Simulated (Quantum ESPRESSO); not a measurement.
# AlAs (F-43m): potentials for phonons, part 3 of 3

Wanted: the same phonon run on AlAs (F-43m) at several levels.

Quantum ESPRESSO 7.5; DFT LDA, scalar-relativistic, plane waves, GBRV ultrasoft pseudopotentials.

So far. Step 6 (Zone-centre analysis): The rule moves no optical mode by more than 0.1 cm⁻¹. Step 7 (Modes along a direction of q (1 0 0)): The field moves one mode, from 360 to 394 cm⁻¹; the others stay.

## Step 9: Ground state, LDA, PseudoDojo NC

Level of this step: DFT LDA, scalar-relativistic, plane waves, PseudoDojo norm-conserving pseudopotentials (Quantum ESPRESSO).

The input, scf.in:

```
&CONTROL
  calculation = 'scf'
  prefix      = 'x'
  outdir      = './tmp'
  pseudo_dir  = './pseudo'
  tprnfor     = .true.
  tstress     = .true.
/
&SYSTEM
  ibrav       = 0
  nat         = 2
  ntyp        = 2
  ecutwfc     = 80.0
  occupations = 'fixed'
  nbnd        = 11
/
&ELECTRONS
  conv_thr         = 1.0d-12
  mixing_beta      = 0.7
  electron_maxstep = 100
/
ATOMIC_SPECIES
 Al     26.9815  Al.upf
 As     74.9216  As.upf
CELL_PARAMETERS angstrom
     0.000000000    2.812043225    2.812043225
     2.812043225    0.000000000    2.812043225
     2.812043225    2.812043225    0.000000000
ATOMIC_POSITIONS crystal
 Al     0.000000000   0.000000000   0.000000000
 As     0.250000000   0.250000000   0.250000000
K_POINTS automatic
 8 8 8 0 0 0
```

Started as:

```
OMP_NUM_THREADS=1 mpirun -n 4 pw.x -nk 4 -in scf.in > scf.out
```

What it wrote:

```text
[banners, grids, parts of the stress and lines that vanish by symmetry left out]
[banner, memory and clock lines left out]
Program PWSCF v.7.5

[...]
kinetic-energy cutoff     =      80.0000  Ry
     charge density cutoff     =     320.0000  Ry
     scf convergence threshold =      1.0E-12
[...]
Exchange-correlation= SLA  PW   NOGX NOGC
                           (   1   4   0   0   0   0   0)
[...]
24 Sym. Ops. (no inversion) found
[...]
number of k points=    29
[...]
End of self-consistent calculation
[...]
highest occupied, lowest unoccupied level (ev):     6.4643    7.7859
!    total energy              =    -216.74436447 Ry
[...]
convergence has been achieved in  10 iterations
[...]
atom    1 type  1   force =    -0.00000000   -0.00000000    0.00000000
     atom    2 type  2   force =     0.00000000    0.00000000   -0.00000000
     Total force =     0.000000     Total SCF correction =     0.000000
[...]
total   stress  (Ry/bohr**3)                   (kbar)     P=       -1.20
[...]
XML data file, charge density, pseudopotentials, collected wavefunctions
```

Wall time 4.5 s (4 MPI ranks of Intel Xeon 6975P-C (Granite Rapids), shared host); 17 s of CPU time.

This step gave:

```yaml
pressure: -0.12 GPa
```

## Step 10: Linear response at Γ, LDA, PseudoDojo NC

It starts from a fresh copy of the ground state of step 9.

The input, ph.in:

```
phonons
&INPUTPH
  prefix = 'x'
  outdir = './tmp'
  fildyn = 'g.dyn'
  tr2_ph = 1.0d-18
  epsil  = .true.
/
0.000000000000 0.000000000000 0.000000000000
```

Started as:

```
OMP_NUM_THREADS=1 mpirun -n 4 ph.x -nk 4 -in ph.in > ph.out
```

What it wrote:

```text
[banners, grids, parts of the stress and lines that vanish by symmetry left out]
[banner, memory and clock lines left out]
Program PHONON v.7.5

[...]
Exchange-correlation= PW
                           (   1   4   0   0   0   0   0)
[...]
kinetic-energy cut-off    =      80.0000  Ry
     charge density cut-off    =     320.0000  Ry
     convergence threshold     =      1.0E-18
[...]
Exchange-correlation= PW
                           (   1   4   0   0   0   0   0)
[...]
q = (   0.0000000   0.0000000   0.0000000 )
     25 Sym.Ops. (with q -> -q+G )
     G cutoff =  457.7854  (  29003 G-vectors)     FFT grid: ( 45, 45, 45)
     number of k points=    29
[...]
Mode symmetry, T_d (-43m)  point group:
[...]
Dielectric constant
[...]
End of electric fields calculation
          Dielectric constant in cartesian axis
          (       9.960625149      -0.000000000       0.000000000 )
[...]
Ey  (       -0.00000        2.11441        0.00000 )
      Ez  (       -0.00000       -0.00000        2.11441 )
           atom    2  As    Mean Z*:       -2.19902
      Ex  (       -2.19902       -0.00000       -0.00000 )
      Ey  (       -0.00000       -2.19902       -0.00000 )
      Ez  (        0.00000        0.00000       -2.19902 )
          Effective charges Sum: Mean:       -0.08461
[...]
Effective charges (d Force / dE) in cartesian axis with asr applied:
           atom    1  Al    Mean Z*:        2.15672
[...]
atom    2  As    Mean Z*:       -2.15672
[...]
q = (    0.000000000   0.000000000   0.000000000 )
[...]
freq (    1) =       0.081361 [THz] =       2.713900 [cm-1]
     freq (    2) =       0.081361 [THz] =       2.713900 [cm-1]
     freq (    3) =       0.081361 [THz] =       2.713900 [cm-1]
     freq (    4) =      10.761305 [THz] =     358.958492 [cm-1]
     freq (    5) =      10.761305 [THz] =     358.958492 [cm-1]
     freq (    6) =      10.761305 [THz] =     358.958492 [cm-1]
[...]
Mode symmetry, T_d (-43m)  point group:
     freq (   1-   3) =          2.7  [cm-1]   --> T_2  G_15 P_4   I+R
     freq (   4-   6) =        359.0  [cm-1]   --> T_2  G_15 P_4   I+R
```

Elapsed: 83 s, on 4 MPI ranks.

Numbers from this step:

- miss of the charge sum rule: 0.08461 e
- largest acoustic frequency at the zone centre before the sum rule: 2.71 cm⁻¹
- highest optical zone-centre mode (no LO-TO term): 359.0 cm⁻¹
- lowest optical zone-centre mode: 359.0 cm⁻¹
- mean high-frequency dielectric constant: 9.961
- largest Born charge in size (third of the trace): 2.199 e

Born charge (rows field, columns displacement), before the sum rule (e), principal values of the symmetric part by kind of site:

```
atom  atoms with these values    low  middle   high   mean
 Al1                        1   2.11    2.11   2.11   2.11
 As2                        1  -2.20   -2.20  -2.20  -2.20
```

In full for Al1:

```
2.11 0.00 0.00
0.00 2.11 0.00
0.00 0.00 2.11
```

The acoustic modes at Γ come out as far as 2.7 cm⁻¹ from zero, where they should vanish, a small numerical error; the Born charges miss their sum rule by 0.085 e, too much: mesh or cutoff is short for the field response.

## Step 11: Modes with the sum rule, LDA, PseudoDojo NC

The input, dynmat.in:

```
&INPUT
  fildyn = 'g.dyn'
  asr    = 'simple'
  fileig = 'dynmat.eig'
  lperm  = .true.
/
```

Started as:

```
dynmat.x -in dynmat.in > dynmat.out
```

What it wrote:

```text
[banners, grids, parts of the stress and lines that vanish by symmetry left out]
[banner, memory and clock lines left out]
Program DYNMAT v.7.5

     Reading Dynamical Matrix from file g.dyn
     ...Force constants read
     ...epsilon and Z* read
     A direction for q was not specified:TO-LO splitting will be absent

     Polarizability (A^3 units)
     multiply by 0.250823 for Clausius-Mossotti correction
        31.712057    0.000000    0.000000
        -0.000000   31.712057    0.000000
[...]
IR activities are in (D/A)^2/amu units

# mode   [cm-1]    [THz]      IR
    1      0.00    0.0000    0.0000
    2      0.00    0.0000    0.0000
    3      0.00    0.0000    0.0000
    4    358.95   10.7611    5.4097
    5    358.95   10.7611    5.4097
    6    358.95   10.7611    5.4097

Electronic dielectric permittivity tensor (relative, adimensional)
[...]
... with zone-center polar mode contributions
[...]
0.000000   11.974146    0.000000
         0.000000    0.000000   11.974146
```

It took 0.66 s on 1 thread.

Numbers from this step:

- highest optical zone-centre mode (no LO-TO term): 358.9 cm⁻¹
- lowest optical zone-centre mode: 358.9 cm⁻¹
- mean static dielectric constant: 11.97

Unit eigenvectors of the mass-weighted matrix after the sum rule; no LO-TO term. Modes at Γ, with each element's share of the kinetic energy:

```
mode  frequency (cm⁻¹)  symmetry  Al %  As %
   1               0.0  acoustic    26    74
   2               0.0  acoustic    26    74
   3               0.0  acoustic    26    74
   4             359.0        T2    74    26
   5             359.0        T2    74    26
   6             359.0        T2    74    26
```

With LDA and PseudoDojo NC the highest optical mode lies at 359 cm⁻¹, -0.3 % from the first level, in a cell 0.6 % smaller.

## Step 12: The LO-TO splitting (0 0 1)

The input, dynmat.in:

```
&INPUT
  fildyn = 'g.dyn'
  asr    = 'simple'
  fileig = 'dynmat.eig'
  q(1)   = 0.0
  q(2)   = 0.0
  q(3)   = 1.0
/
```

Started as:

```
dynmat.x -in dynmat.in > dynmat.out
```

What it wrote:

```text
[banner, memory and clock lines left out]
Program DYNMAT v.7.5

     Reading Dynamical Matrix from file g.dyn
     ...Force constants read
     ...epsilon and Z* read

     Polarizability (A^3 units)
     multiply by 0.250823 for Clausius-Mossotti correction
        31.712057    0.000000    0.000000
        -0.000000   31.712057    0.000000
         0.000000   -0.000000   31.712057

     IR activities are in (D/A)^2/amu units

# mode   [cm-1]    [THz]      IR
    1     -0.00   -0.0000    0.0000
    2     -0.00   -0.0000    0.0000
    3      0.00    0.0000    0.0000
    4    358.95   10.7611    5.4097
    5    358.95   10.7611    5.4097
    6    393.56   11.7987    5.4097
```

The job ended after 0.62 s (1 thread).

This step gave:

| Item | Value |
| --- | --- |
| highest mode moved by the LO-TO term | 393.6 cm⁻¹ |

Zone-centre frequencies as printed; negative means imaginary. Modes:

```
mode  frequency (cm⁻¹)
   1                 0
   2                 0
   3                 0
   4             358.9
   5             358.9
   6             393.6
```

The field moves one mode, from 359 to 394 cm⁻¹; the others stay.

## Step 13: All levels side by side

Simple sum rule. Levels:

```
functional                  potentials  ecutwfc (Ry)  k mesh  volume (Å³/atom)  pressure (GPa)  gap (eV)  optical mode 1 (cm⁻¹)  optical mode 2 (cm⁻¹)  optical mode 3 (cm⁻¹)  mean ε∞  CPU time (s)
       LDA              GBRV ultrasoft            40   8x8x8             22.38           -0.01      1.31                  360.1                  360.1                  360.1    10.08          73.6
       LDA  PseudoDojo norm-conserving            80   8x8x8             22.24           -0.12     1.322                  358.9                  358.9                  358.9    9.961         346.8
```

## Step 14: Outcome

```
space group after relaxation                                                            : F-43m
volume per atom                                                                         : 22.4 Å³
gap on the k-mesh                                                                       : 1.31 eV
highest optical zone-centre mode (no LO-TO term)                                        : 360.1 cm⁻¹
highest mode moved by the LO-TO term (probably not converged in the k mesh)             : 393.9 cm⁻¹
mean high-frequency dielectric constant (probably not converged in the k mesh)          : 10.1
largest Born charge in size (third of the trace) (probably not converged in the k mesh) : 2.20 e
mean static dielectric constant (probably not converged in the k mesh)                  : 12.1
imaginary optical modes at the zone centre, first level (no q mesh in this session)     : none
highest listed optical mode, LDA with GBRV ultrasoft                                    : 360.1 cm⁻¹
highest listed optical mode, LDA with PseudoDojo NC                                     : 358.9 cm⁻¹
```

What this shows: Counted from their means, the levels span 0.6 % in volume and 0.3 % in the highest listed mode, with one functional throughout. Left out of this account: PBE with GBRV ultrasoft, since it is gradient-corrected and no frozen-mode check or second program bears its response out. What is said of the levels holds for those shown. At the LDA level the optical modes of AlAs (F-43m) at the zone centre (no LO-TO term) lie at 360 cm⁻¹. Along the directions run, the highest mode that the macroscopic field moves lies at 394 cm⁻¹. Lattice motion raises the mean dielectric constant from 10.08 to 12.07. The Born charges miss their sum rule by 0.083 e, a sign that the k mesh or the cutoff is short for the field response. ε∞, the Born charges and what follows from them are probably not converged in the k mesh. The Lyddane-Sachs-Teller relation holds: (ωLO/ωTO)² is 1.20 and ε₀/ε∞ is 1.20. These are harmonic frequencies at zero temperature: anharmonic shifts and linewidths and thermal expansion are left out. The LDA runs differ in the fit of the correlation energy, Perdew-Zunger in some and Perdew-Wang in others.

[Host names and launcher messages were left out of these logs when they were recorded.]

[Logs are printed without paths, hosts, clocks, repeated set-up lines and the standing remarks that a program may print on its own settings, such as how far it seeks lower states.]

[Hosts, paths, dates, database ids (printed as entryN), source tags and the programs' standing remarks are cut or masked in the printed files.]
